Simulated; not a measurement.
# The vacancy V_C in C (Fd-3m) at charge −2, part 2 of 2

One charge state (−2) of a vacancy in C (Fd-3m), run in a cell of 90 host atoms with 1 C taken out.

Plane-wave PAW DFT, PBEsol; relaxation and single points of a defect supercell at fixed charge in a uniform background.

So far: The starting structure; Geometry, PBEsol.

## (3) Single point

Level of this step: plane-wave PAW DFT, PBEsol; single point of a charged defect supercell on the structure relaxed with PBEsol; PAW set soft_1.

Defect states can disperse in a cell of this size, so the energy is taken again at a 2×2×2 shifted mesh, on the relaxed structure. This run also reports how far each state near the gap is spread, and the spin density at the nuclei.

The sampling is now a 2×2×2 shifted mesh.

The input, qm2_M2.point/input.yaml:

```yaml
crystal:
  checkpoint: "../qm2_M2.relax.run"
  host: checkpoint
total_charge: -2
basis:
  ecutwfc: 420
  xc_grid: 2
hamiltonian:
  xc: pbesol
  pseudopotentials: { kind: paw, paw: { folder: soft_1 }, xc_functional: pbe }
kpoints:
  mp_grid: { grid: [2, 2, 2], shift: [0.5, 0.5, 0.5] }
magnetization:
  spin_polarized: true
  initial_magnetization: 2
  spin_locking: { lock_magnetization: hard }
scf:
  occupations: { method: fermi_dirac, width: 0.01 }
  max_iter: 100
output:
  forces: true
  eigenvalues: true
  charged_corrections:
    epsilon: 5.87
    static_epsilon: 5.87
    defect_position: [0.416667, 0.416667, 0.45]
  eigenstates: { localisation: true }
  populations: true
  efg: {}
checkpoint:
  read: "../qm2_M2.relax.run"
  write: "../qm2_M2.point.run"
  compress: false
  write_wavefunctions: false
  write_every: 100000
```

Launch:

```
> dft run input.yaml --threads 8 --pin off --max-ram 15073MiB --backend cpu --events-out ev --progress --plain --runs-dir out
```

Numbers of over 12 decimals in the logs are rounded to 6 here.

Output:

```text
[...]
crystal.checkpoint: the structure is that of <dir>, a `relax` run, at its step 8: its result, under pbesol at a charge of -2 e; 89 atoms read, 0 with a starting moment; crystal.structure_sha256 for this input is
[...]
Crystal: 89 atoms, lattice volume = 504.914 Å³
Basis set: ecut = 420 eV, 9927 PW (Γ), exchange–correlation on 108×108×180 points (8 copies of the dense FFT grid, shifted against one another)
Bands: 269, of which v1, the nominal top of the filled ones, is band 179 counted from 1 (178 counted from 0)
Symmetry: 1 space group operations
[...]
k-points: 4 of 8 (time reversal used)
[...]
Starting moments: Σ|m| = 2 μB on 89 of 89 sites; this step starts from the density that it was given
[...]
SCF iter   8: F=-21916.364345 eV  HF=-21916.364345 eV  |F-HF|=2.91e-9  |Δ(HF+E_count)|=   1.74e-8  Δρ=1.07e-6 (↑5.87e-7 ↓1.07e-6)  dr2=8.68e-9  dr2_m=1.11e-9  M=2.000 μB ∫|m|=2.155 μB  ethr=2.30e-11  ⟨swp⟩=3.8  Hψ=4558  notcnv=0
SCF 1 converged in 8 iterations: F = -21916.364345 eV  dr2 = 8.68e-9
[...]
SCF converged after 8 iterations
Stability checked in part: among states of this total moment the steps that led to this state did not find it unstable. No probe was made; neither looks for a lower state of another moment (fixed_total_moment; see scf.lower_state_search)
Magnetization: 2.0000 μB (180.0000 up, 178.0000 down)
Absolute magnetization: 2.1567 μB (∫|ρ↑−ρ↓|, with the PAW one-centre terms)
[...]
Per-site moments (μB) at R_I (Å): [(0.00145323, 0.634105), (-0.000212913, 0.634915), (0.00285076, 0.635004), [... 86 left out ...]
Free energy (F): -21916.364345 eV
[...]
Internal energy: -21916.364334 eV  (E = F + TS)
E sigma→0 (E₀):  -21916.364340 eV
Entropy (-TS):   -0.000010 eV (-0.000 meV/atom)
Fermi energy:    16.059939 (↑ 16.702644, ↓ 16.059558) eV
[...]
--- Forces (eV/Å), atoms counted from 1 ---
  atom   1  C      0.03560570     0.03633653     0.09465746
  atom   2  C     -0.02594579    -0.02549159    -0.09372978
  [... 13 atoms left out ...]
  atom  16  C      0.08041253    -0.07322174    -0.05142459
  [... 9 atoms left out ...]
  atom  26  C     -0.06586201    -0.00867413     0.42923822
  [... 9 atoms left out ...]
  atom  36  C     -0.06395379     0.07645563    -0.05225672
  [... 7 atoms left out ...]
  atom  44  C     -0.02016335    -0.02705303    -0.12139952
  atom  45  C     -0.05614323    -0.05524992     0.43775336
  atom  46  C      0.11638686     0.11166227     0.67136121
  atom  47  C      0.03168976     0.02265432    -0.02871695
  [... 6 atoms left out ...]
  atom  54  C      0.30282041    -0.06577938    -0.62027238
  [... 10 atoms left out ...]
  atom  65  C      0.00031141    -0.07389252     0.42708206
  [... 8 atoms left out ...]
  atom  74  C     -0.06979092     0.31038917    -0.62397282
  [... 15 atoms left out ...]
  max |Σ_I F_I| component: 9.06e-6 eV/Å
--- PAW observables at the nuclei: V_zz in 10²¹ V/m², potentials from the cell's mean, atoms counted from 1 ---
  [... 30 lines on atoms farther from the defect left out ...]
  atom  16  C  V_zz =    -0.953263   η = 0.0581   by run symmetry: allowed
            electrostatic potential = -419.497837 V   contact ρ = 860.029342 e/Å³   contact ρ_s (e/Å³): all electrons -0.037434, valence -0.037820
  [... 18 lines on atoms farther from the defect left out ...]
  atom  26  C  V_zz =    -0.933605   η = 0.1247   by run symmetry: allowed
[...]
atom  36  C  V_zz =    -0.952759   η = 0.0605   by run symmetry: allowed
[...]
atom  44  C  V_zz =    -1.031314   η = 0.3311   by run symmetry: allowed
[...]
atom  45  C  V_zz =    -2.685149   η = 0.1312   by run symmetry: allowed
[...]
atom  46  C  V_zz =    -3.718552   η = 0.0614   by run symmetry: allowed
[...]
atom  47  C  V_zz =    -1.082218   η = 0.4908   by run symmetry: allowed
[...]
atom  54  C  V_zz =    -3.373614   η = 0.0391   by run symmetry: allowed
[...]
atom  65  C  V_zz =    -0.932480   η = 0.1225   by run symmetry: allowed
[...]
atom  74  C  V_zz =    -3.374351   η = 0.0396   by run symmetry: allowed
[...]
--- Charged-cell corrections in eV (Makov–Payne, q = -2.000 e, ε = 5.870) ---
[...]
E_corr1          = +1.671352  (monopole, q²α_M/2εL)
[...]
--- Band table (eV; the first three rows and the last of 8) ---
[...]
[... further k-points left out ...]
--- Löwdin populations: 89 sites ---
  site symbol       q [e]    m [muB]
     0      C      4.0025     0.0027
     1      C      4.0008    -0.0004
  [... 13 atoms left out ...]
    15      C      3.9888    -0.0088
  [... 9 atoms left out ...]
    25      C      3.9896    -0.0070
  [... 9 atoms left out ...]
    35      C      3.9888    -0.0087
  [... 7 atoms left out ...]
    43      C      3.9885    -0.0137
    44      C      4.1475     0.4829
    45      C      4.2051     0.3395
    46      C      3.9867    -0.0085
  [... 6 atoms left out ...]
    53      C      4.1850     0.4115
  [... 10 atoms left out ...]
    64      C      3.9896    -0.0070
  [... 8 atoms left out ...]
    73      C      4.1851     0.4114
  [... 15 atoms left out ...]
  spilling = 0.003598 (of n_electrons = 358.000000)
```

Run time: 24 s. Hardware: 8 threads of Intel Xeon 6975P-C (Granite Rapids), shared host; peak memory 5.1 GiB; 2.8 min of CPU time.

The column dr2 measures how far the density is from self-consistency, as an energy; F and HF (Harris–Foulkes) agree once it is small.

Under PBEsol at a 2×2×2 shifted mesh the largest force component on this structure is 0.67 eV/Å, so it isn't at rest in these settings.

From eigenstates.tsv, first k-point; energies on the run's zero. The participation number counts the atoms that a state is spread over, of 89; bands count from 0.

```csv
spin,band,energy (eV),occupation,participation,largest share on,share
down,172,12.112,1.00,77.1,C27,0.02
down,173,12.163,1.00,75.7,C44,0.02
down,174,12.512,1.00,75.6,C28,0.02
down,175,12.695,1.00,38.1,C54,0.08
down,176,12.838,1.00,26.1,C46,0.10
down,177,15.975,1.00,7.2,C46,0.34
down,178,16.292,0.00,7.1,C45,0.34
down,179,16.732,0.00,5.9,C54,0.29
down,180,17.471,0.00,72.9,C1,0.02
down,181,17.720,0.00,79.1,C10,0.02
down,182,17.940,0.00,82.5,C60,0.02
up,174,12.185,1.00,21.6,C54,0.11
up,175,12.474,1.00,75.3,C56,0.02
up,176,12.711,1.00,79.0,C46,0.04
up,177,15.230,1.00,8.7,C45,0.24
up,178,15.480,1.00,8.6,C46,0.25
up,179,15.935,1.00,5.4,C54,0.30
up,180,17.456,0.00,73.5,C1,0.02
up,181,17.698,0.00,79.3,C10,0.02
up,182,17.912,0.00,82.5,C60,0.02
up,183,17.934,0.00,80.6,C81,0.02
up,184,18.273,0.00,84.0,C89,0.02
```

Under PBEsol at the first k-point of a 2×2×2 shifted mesh, the highest filled state is spin down, spread over 7 of 89 atoms, and the lowest empty one, 0.32 eV above it, is spin down, spread over 7 of 89 atoms.

Valence electrons by atom (Löwdin), nearest atoms first, with the excess over far atoms of the same element, which can also hold differences between inequivalent host sites (the log counts sites from 0):

```csv
atom,distance from the centre (Å),electrons,excess
C45,1.63,4.147,0.145
C54,1.65,4.185,0.182
C74,1.65,4.185,0.182
C46,1.66,4.205,0.202
C44,2.48,3.988,-0.014
C26,2.48,3.990,-0.013
C65,2.49,3.990,-0.013
C16,2.49,3.989,-0.014
```

The largest moments in the atoms' spheres: C45 0.21, C54 0.18, C74 0.18, C46 0.15, C35 0.03, C15 0.03 μB.

Contact couplings A = (2/3) μ0 ge μB gN μN ρs / (2S h), for each element's most abundant magnetic isotope:

```csv
atom,isotope,distance from the centre (Å),contact spin density (e/Å³),A (MHz)
C45,13C,1.63,0.943,78.6
C46,13C,1.66,0.790,65.8
C74,13C,1.65,0.766,63.8
C54,13C,1.65,0.766,63.8
C48,13C,3.88,0.128,10.7
C39,13C,3.89,0.115,9.6
C19,13C,3.89,0.115,9.6
C35,13C,3.86,0.105,8.7
C15,13C,3.86,0.105,8.7
C43,13C,3.87,0.102,8.5
```

From the caveats of place-levels on the PBEsol run of this state at a 2×2×2 shifted mesh, each cut to its opening words:

- charge −2 (2 μB): it parts from the run that its charge is read beside by 2 carriers, of which the mean alone is read, by its potential at epsilon 5.87, taken for that of held [...]

## (4) What came out

| Item | Value |
| --- | --- |
| charge | −2 |
| total moment | 2.00 μB, locked in the input |
| energy gained in the first finished relaxation of this state as set up | 5.77 eV, from the randomly displaced start |
| largest displacement from the ideal sites | 0.12 Å |
| atoms nearest to the centre | C 1.63, C 1.65, C 1.65, C 1.66, C 2.48, C 2.48, C 2.49, C 2.49, C 2.49, C 2.49, C 2.50, C 2.50, C 2.51, C 2.51 Å |
| correction by place-levels, image charge and alignment (PBEsol) | 1.92 eV |
| highest filled state at the first k-point | spin down, spread over 7 of 89 atoms |
| lowest empty state at the first k-point | 0.32 eV above it, spin down, spread over 7 of 89 atoms |

In words: At charge −2 the cell relaxes by 5.77 eV from its start (a figure that depends in part on that start) in its first finished relaxation; after the last one (PBEsol) atoms stand up to 0.12 Å from the ideal sites; at the first k-point the highest filled state is spread over 7 of 89 atoms and the lowest empty one lies 0.32 eV above it. place-levels (PBEsol) holds charge −2 at 2 μB (lowest) and 0 μB (0.15 eV over the lowest), and puts (−1/−2) at 3.50 eV above the valence top, with a gap of 3.99 eV. The energy fell by 5.772 eV from the randomly displaced start; against the sites as typed, C46 ends farthest off, by 0.12 Å, once the mean shift is taken out. Against a neutral run at the same places, place-levels reads the difference in charge as narrow (1.06 Å where it is widest against the cell, wide from 1.07 Å); the carrier so read can be that of either run. Keep in mind: the images are only 7.5 Å apart; PBEsol makes the gap too small and tends to spread out bound carriers; force components of up to 0.67 eV/Å remain in a run at the final settings.

[Logs are printed without paths, hosts, clocks, repeated set-up lines and the standing remarks that a program may print on its own settings, such as how far it seeks lower states.]

[Hosts, paths, dates, database ids (printed as entryN), source tags and the programs' standing remarks are cut or masked in the printed files.]

[A defect's name tells the site on which it was built; relaxed atoms can leave that site.]

[For some hosts the program warned that the k-mesh of the response run may be too coarse for force constants and the static dielectric constant; such warnings are not shown here.]
